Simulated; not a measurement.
## O_i (6-fold void) in In6TeO12 (R-3): charge-transition levels and formation energies

Charge states of O_i (6-fold void) in In6TeO12 (R-3), set against the band edges. Model: a cell of 57 host atoms with 1 O put in.

Program: an electronic-structure code. Level of theory: place-levels on LDA runs: charge-transition levels and formation energies with image-charge correction and potential alignment at the atomic sites. Results are calculated unless marked as measured.

## Step 1: The starting structure

The cell holds 58 atoms: 18 In, 3 Te and 37 O. Its edges and angles: a = 9.389 Å, b = 9.389 Å, c = 8.938 Å, α = 90.0°, β = 90.0°, γ = 120.0°. It derives from In6TeO12 (space group R-3). Nearest the centre at fractional (0.000, 1.000, 0.500): O58 at 0.00 Å, O39 at 2.18 Å, O49 at 2.18 Å, O40 at 2.18 Å, O36 at 2.18 Å, O55 at 2.18 Å, O33 at 2.18 Å, In13 at 2.56 Å.

The host's dielectric constants go in as inputs: (4.84, 4.84, 4.75) for the electrons alone, (15.58, 15.58, 14.15) with the ions, computed on the host (DFPT, LDA).

The cell's shortest repeat is 8.9 Å.

## Step 2: Charge states

A transition level is the Fermi level at which two charge states cost the same, so each charge needs its own total energy, at its own relaxed structure.

Each atom starts 0.05 Å or so off its site in a random direction: a symmetric start keeps its symmetry, and would miss off-centre moves and Jahn–Teller distortions. Forces are taken at the zone centre alone. The cell holds 2 electrons more than the neutral one, with a uniform background that keeps it neutral on the whole.

One state's input; the others differ in charge, spin, start and seed, and in occupations where the table says so.

Contents of qm2.relax_smeared/input.yaml:

```yaml
crystal:
  lattice:
    - [9.38912535, 0.0, 0.0]
    - [-4.69456267, 8.13122107, 0.0]
    - [0.0, 0.0, 8.93815387]
  atoms:
    - { symbol: In, position: [0.08186484, 0.45211137, 0.31128852] }
    - { symbol: In, position: [0.41519817, 0.11877803, 0.97795518] }
    - { symbol: In, position: [0.7485315, 0.7854447, 0.64462185] }
    - { symbol: In, position: [0.2514685, 0.2145553, 0.35537815] }
[... 4 atom lines left out ...]
    - { symbol: In, position: [0.9630868, 0.7485315, 0.35537815] }
    - { symbol: In, position: [0.0369132, 0.2514685, 0.64462185] }
[... 2 atom lines left out ...]
    - { symbol: In, position: [0.2145553, 0.9630868, 0.64462185] }
[... 4 atom lines left out ...]
    - { symbol: In, position: [0.7854447, 0.0369132, 0.35537815] }
[... 5 atom lines left out ...]
    - { symbol: O, position: [0.96966929, 0.81305419, 0.1158962] }
[... 2 atom lines left out ...]
    - { symbol: O, position: [0.81305419, 0.8433849, 0.8841038] }
[... 2 atom lines left out ...]
    - { symbol: O, position: [0.8433849, 0.03033071, 0.1158962] }
[... 2 atom lines left out ...]
    - { symbol: O, position: [0.97695404, 0.77891761, 0.60335318] }
[... 2 atom lines left out ...]
    - { symbol: O, position: [0.77891761, 0.80196357, 0.39664682] }
[... 2 atom lines left out ...]
    - { symbol: O, position: [0.80196357, 0.02304596, 0.60335318] }
    - { symbol: O, position: [0.22108239, 0.19803643, 0.60335318] }
[... 2 atom lines left out ...]
    - { symbol: O, position: [0.18694581, 0.1566151, 0.1158962] }
[... 2 atom lines left out ...]
    - { symbol: O, position: [0.1566151, 0.96966929, 0.8841038] }
[... 2 atom lines left out ...]
    - { symbol: O, position: [0.19803643, 0.97695404, 0.39664682] }
[... 1 atom line left out ...]
    - { symbol: O, position: [0.86470309, 0.31028737, 0.72998016] }
    - { symbol: O, position: [0.03033071, 0.18694581, 0.8841038] }
[... 2 atom lines left out ...]
    - { symbol: O, position: [0.02304596, 0.22108239, 0.39664682] }
[... 2 atom lines left out ...]
    - { symbol: O, position: [0.0, 1.0, 0.5] }
  host:
    repeats: [1, 1, 1]
    atoms:
      - { symbol: In, position: [0.08186484, 0.45211137, 0.31128852] }
      - { symbol: In, position: [0.41519817, 0.11877803, 0.97795518] }
      # ... 55 more atoms of the perfect host
total_charge: -2
basis:
  ecutwfc: 420
  xc_grid: 2
hamiltonian:
  xc: lda
kpoints:
  mp_grid: { grid: [1, 1, 1] }
scf:
  occupations: { method: fermi_dirac, width: 0.01 }
  max_iter: 80
output:
  forces: true
  charged_corrections:
    epsilon: [4.84, 4.84, 4.75]
    static_epsilon: [15.58, 15.58, 14.15]
    defect_position: [0.0, 1.0, 0.5]
relax:
  f_tol: 0.02
  max_steps: 80
  random_displacement: { amplitude: 0.05, seed: 9541 }
checkpoint:
  write: "../qm2.relax_smeared.run"
  compress: false
  write_wavefunctions: true
  write_every: 100000
```

The run is started by

```console
$ dft run input.yaml --threads 4 --pin off --max-ram 6594MiB --backend cpu --events-out ev --progress --plain --runs-dir out
```

The run of this state that the levels use, under LDA:

Contents of qm2.point/input.yaml:

```yaml
crystal:
  checkpoint: "../qm2.relax_smeared.run"
  host: checkpoint
total_charge: -2
basis:
  ecutwfc: 420
  xc_grid: 2
hamiltonian:
  xc: lda
kpoints:
  mp_grid: { grid: [1, 1, 1] }
scf:
  occupations: { method: fermi_dirac, width: 0.01 }
  max_iter: 80
output:
  forces: true
  eigenvalues: true
  charged_corrections:
    epsilon: [4.84, 4.84, 4.75]
    static_epsilon: [15.58, 15.58, 14.15]
    defect_position: [0.0, 1.0, 0.5]
  eigenstates: { localisation: true }
  populations: true
  band_densities: [{ bands: [v1, v1] }, { bands: [c1, c1] }]
  write_density: true
  write_potential: true
  volumetric_format: npy
checkpoint:
  write: "../qm2.point.run"
  compress: false
  write_wavefunctions: false
  write_every: 100000
```

Relaxations under LDA at the zone centre alone; times on 4 threads of Arm Neoverse V2, shared host:

| charge | moment (μB) | occupations | outcome | steps | largest displacement against the far atoms (Å) | time |
| --- | --- | --- | --- | --- | --- | --- |
| −2 | 0 | fixed | not converged | - | - | 22 s |
| −2 | 0 | fermi-dirac | converged | 12 | 1.57 | 64 s |
| −2 | 2 | fixed | not converged | 1 | - | 60 s |
| −2 | 2 | fermi-dirac | converged | 15 | 1.27 | 2.3 min |
| −1 | 1 | fixed | not converged | 2 | - | 82 s |
| −1 | 1 | fermi-dirac | converged | 15 | 1.26 | 2.4 min |
| 0 | 0 | fixed | not converged | - | - | 21 s |
| 0 | 0 | fermi-dirac | converged | 15 | 1.66 | 75 s |
| 0 | 2 | fixed | converged | 9 | 1.03 | 76 s |
| +1 | 1 | fixed | converged | 16 | 1.60 | 2.8 min |

Single points under LDA at the zone centre alone; times on 4 threads of Arm Neoverse V2, shared host:

| charge | moment (μB) | occupations | outcome | time |
| --- | --- | --- | --- | --- |
| −2 | 0 | fermi-dirac | converged | 9.8 s |
| −2 | 2 | fermi-dirac | converged | 24 s |
| −1 | 1 | fermi-dirac | converged | 24 s |
| 0 | 0 | fermi-dirac | converged | 8.2 s |
| 0 | 2 | fermi-dirac | converged | 26 s |
| +1 | 1 | fermi-dirac | converged | 27 s |

Distances (Å) from O58 to the nearest atoms after relaxation with LDA:

| charge | moment (μB) | 1. | 2. | 3. | 4. | 5. | 6. |
| --- | --- | --- | --- | --- | --- | --- | --- |
| −2 | 0 | In 2.03 | In 2.03 | In 2.03 | O 2.51 | O 2.51 | O 2.51 |
| −2 | 2 | In 2.05 | In 2.07 | O 2.17 | In 2.24 | O 2.41 | O 2.52 |
| −1 | 1 | In 2.05 | In 2.07 | O 2.17 | In 2.23 | O 2.41 | O 2.52 |
| 0 | 0 | O 1.44 | In 2.07 | In 2.10 | O 2.67 | O 2.71 | O 2.71 |
| 0 | 2 | In 2.19 | In 2.19 | In 2.19 | O 2.20 | O 2.20 | O 2.20 |
| +1 | 1 | O 1.35 | In 2.14 | In 2.26 | O 2.59 | O 2.61 | O 2.62 |

## Step 3: Placing the levels, LDA

A charged cell interacts with its images and the background, and its potential has another zero than the host's. place-levels removes the first by a point-charge model, screened by the static dielectric constant since the ions have relaxed around the charge, and the second by comparing potentials at atoms far from the defect.

The host is a run of the defect-free crystal in the same cutoffs, grids and k-points, so that basis and sampling errors cancel in part in the differences. Chemical potentials are energies per atom of O (O2 molecule), run with the same functional and cutoff.

Contents of levels.point.yaml:

```yaml
host:
  run: host.point.run
states: [qm2.point.run, qm2_M2.point.run, qm1_M1.point.run, q0.point.run, q0_M2.point.run, qp1_M1.point.run]
geometry_from:
  qm2.point.run: qm2.relax_smeared.run
  qm2_M2.point.run: qm2_M2.relax_smeared.run
  qm1_M1.point.run: qm1_M1.relax_smeared.run
  q0.point.run: q0.relax_smeared.run
  q0_M2.point.run: q0_M2.relax.run
  qp1_M1.point.run: qp1_M1.relax.run
  host.point.run: host.relax.run
chemical_potentials:
  O:
    energy: -552.351713
    dataset: "<sha256 of the dataset>"
```

The run is started by

```console
$ dft place-levels levels.point.yaml -- --threads 4 --pin off --max-ram 6594MiB
```

Numbers of over 12 decimals in the logs are rounded to 6 here.

What it wrote:

```text
[... repeated set-up lines and file paths are left out, and long positions are rounded to six places ...]
(+1/0) 0.323 eV above the valence edge, 1.003 eV under the conduction edge
(0/-1) 2.032 eV above the valence edge, in the conduction band; not on the lower envelope
(-1/-2) 1.080 eV above the valence edge, 0.246 eV under the conduction edge; not on the lower envelope
(0/-2) 1.556 eV above the valence edge, in the conduction band: charges between them are lowest nowhere
formation energy of charge +1: +1.184 eV with the Fermi level at the valence edge
formation energy of charge 0: +1.507 eV with the Fermi level at the valence edge
formation energy of charge -1: +3.539 eV with the Fermi level at the valence edge
formation energy of charge -2: +4.618 eV with the Fermi level at the valence edge
  edges by lda, gap 1.326 eV; the host is sampled to repeats of 8.94 Å
  the defect's cells are sampled to repeats of 8.94 Å, like sampling
  charge +1: -139256.7574 eV with its correction of +0.252 eV, at epsilon [15.58, 15.58, 14.15], aligned at sites: +0.0975 eV, mean over 21 atomic sites at or beyond 4.47 Å from the defect at [0.0000, 1.0000, 0.5000], with -0.000000 for the charge's moments [...]
  charge 0: +0.000 eV for its dipole among its images, +0.067 omitted
  charge -1: -139235.8814 eV with its correction of -0.046 eV, at epsilon [15.58, 15.58, 14.15], aligned at sites: +0.2011 eV, mean over 21 atomic sites at or beyond 4.47 Å from the defect at [0.0000, 1.0000, 0.5000], with +0.019319 for the charge's moments [...]
  charge -2: -139225.5412 eV with its correction of +0.108 eV, at epsilon [15.58, 15.58, 14.15], aligned at sites: +0.2556 eV, mean over 21 atomic sites at or beyond 4.47 Å from the defect at [0.0000, 1.0000, 0.5000], with +0.026927 for the charge's moments [...]
  charge 0: states[4] (q0_M2.point.run) stands 1.426 eV higher, with a moment of 2.00 μB against 0.00
  charge -2: states[1] (qm2_M2.point.run) stands 0.591 eV higher, with a moment of 2.00 μB against 0.00
  of the host: its band edges are its mesh's, and a band can turn off it. A run with kpoints.band_path: { path: [VBM, CBM], npoints: 1 } finds the zone's; [...]
  of states[5] (qp1_M1.point.run): how wide its charge is, is not read beside other atoms or cores, and a band state would take no correction. [...]
  of states[3] (q0.point.run): its only k-point is the zone centre, where a defect's energies can be off by tenths of an eV or more: see "From the zone centre to a mesh" in the quickstart; [...]
  of states[2] (qm1_M1.point.run): how wide its charge is, is not read beside other atoms or cores, and a band state would take no correction. [...]
  of states[0] (qm2.point.run): how wide its charge is, is not read beside other atoms or cores, and a band state would take no correction. [...]
  of states[4] (q0_M2.point.run): its only k-point is the zone centre, where a defect's energies can be off by tenths of an eV or more: see "From the zone centre to a mesh" in the quickstart; [...]
  of states[1] (qm2_M2.point.run): how wide its charge is, is not read beside other atoms or cores, and a band state would take no correction. [...]
```

Wall time 0.4 s (4 threads of Arm Neoverse V2, shared host).

Under LDA the gap is 1.33 eV, (+1/0) 0.32, (0/−1) 2.03 (outside the gap), (−1/−2) 1.08 eV.

Levels between the charges placed, in eV above the valence top:

|  | gap (eV) | (+1/0) | (0/−1) | (−1/−2) |
| --- | --- | --- | --- | --- |
| LDA | 1.33 | 0.32 | 2.03 | 1.08 |

Corrections by state:

| charge | moment (μB) | image terms and alignment (eV) | band filling (eV) | ε used | over the lowest of its charge, as the program ranks them, band filling apart (eV) |
| --- | --- | --- | --- | --- | --- |
| +1 | 1.0 | 0.252 | - | principal values (14.15, 15.58, 15.58) | 0.000 |
| 0 | 0.0 | 0.000 | - | - | 0.000 |
| −1 | 1.0 | -0.046 | - | principal values (14.15, 15.58, 15.58) | 0.000 |
| −2 | 0.0 | 0.108 | - | principal values (14.15, 15.58, 15.58) | 0.000 |
| 0 | 2.0 | 0.000 | - | - | 1.426 |
| −2 | 2.0 | 0.073 | - | principal values (14.15, 15.58, 15.58) | 0.591 |

From the program's caveats on the states, each cut to its opening words:

- charge +1 (1 μB), −1 (1 μB), −2, −2 (2 μB): how wide its charge is, is not read beside other atoms or cores, and a band state would take no correction
- charge +1 (1 μB), 0, −1 (1 μB), −2, 0 (2 μB), −2 (2 μB): its only k-point is the zone centre, where a defect's energies can be off by tenths of an eV or more
- charge +1 (1 μB): its alignment with the host at atomic sites is doubtful: the mean over the far sites moves by -0.1074 eV from their farther parts to their nearer, more than [...]
- charge +1 (1 μB): the far atoms show a dipole or second moment of the defect's charge, for which the correction takes or leaves out 0.077 eV: further moments aren't read, and [...]
- charge +1 (1 μB), −1 (1 μB), 0 (2 μB), −2 (2 μB): it set out from the moments of a save, which an earlier run chose
- charge 0: its alignment with the host at atomic sites is doubtful: the mean over the far sites moves by -0.0793 eV from their farther parts to their nearer, more than [...]
- charge 0: the far atoms show a dipole or second moment of the defect's charge, for which the correction takes or leaves out 0.067 eV: further moments aren't read, and [...]
- charge 0: its displacements don't fall off away from the defect: farther atoms stand 0.03 Å off the host's places
- charge −1 (1 μB): the far atoms show a dipole or second moment of the defect's charge, for which the correction takes or leaves out 0.054 eV: further moments aren't read, and [...]
- charge −1 (1 μB): its displacements don't fall off away from the defect: farther atoms stand 0.034 Å off the host's places
- charge −2: the far atoms show a dipole or second moment of the defect's charge, for which the correction takes or leaves out 0.09 eV: further moments aren't read, and the [...]
- charge −2 (2 μB): the far atoms show a dipole or second moment of the defect's charge, for which the correction takes or leaves out 0.06 eV: further moments aren't read, and the [...]
- charge −2 (2 μB): its displacements don't fall off away from the defect: farther atoms stand 0.035 Å off the host's places
- charge −2 (2 μB): its moments are held at its close (magnetization.spin_locking), by a field of 0.084 eV a Bohr magneton, and its energy and levels are of the state that this [...]

Chemical potentials of the elements' reference phases, run alike. Formation energy by charge state (elemental references; gap 1.33 eV):

| charge | at valence top (eV) | at conduction bottom (eV) | correction included (eV) |
| --- | --- | --- | --- |
| +1 | 1.18 | 2.51 | 0.25 |
| 0 | 1.51 | 1.51 | 0.00 |
| −1 | 3.54 | 2.21 | -0.05 |
| −2 | 4.62 | 1.97 | 0.11 |

(Fermi level (eV), lowest formation energy (eV)): (0.00, 1.18), (0.12, 1.30), (0.24, 1.42), (0.36, 1.51), (0.48, 1.51), (0.60, 1.51), (0.72, 1.51), (0.84, 1.51), (0.96, 1.51), (1.09, 1.51), (1.21, 1.51), (1.33, 1.51)

(Part 1 of 2 ends here.)

[Logs are printed without paths, hosts, clocks, repeated set-up lines and the standing remarks that a program may print on its own settings, such as how far it seeks lower states.]

[Hosts, paths, dates, database ids (printed as entryN), source tags and the programs' standing remarks are cut or masked in the printed files.]

[Where a table of states has a column of steps, it counts the stored structures, which are thinned; the runs took as many ionic steps or more.]

[A defect's name tells the site on which it was built; relaxed atoms can leave that site.]

[For some hosts the program warned that the k-mesh of the response run may be too coarse for force constants and the static dielectric constant; such warnings are not shown here.]
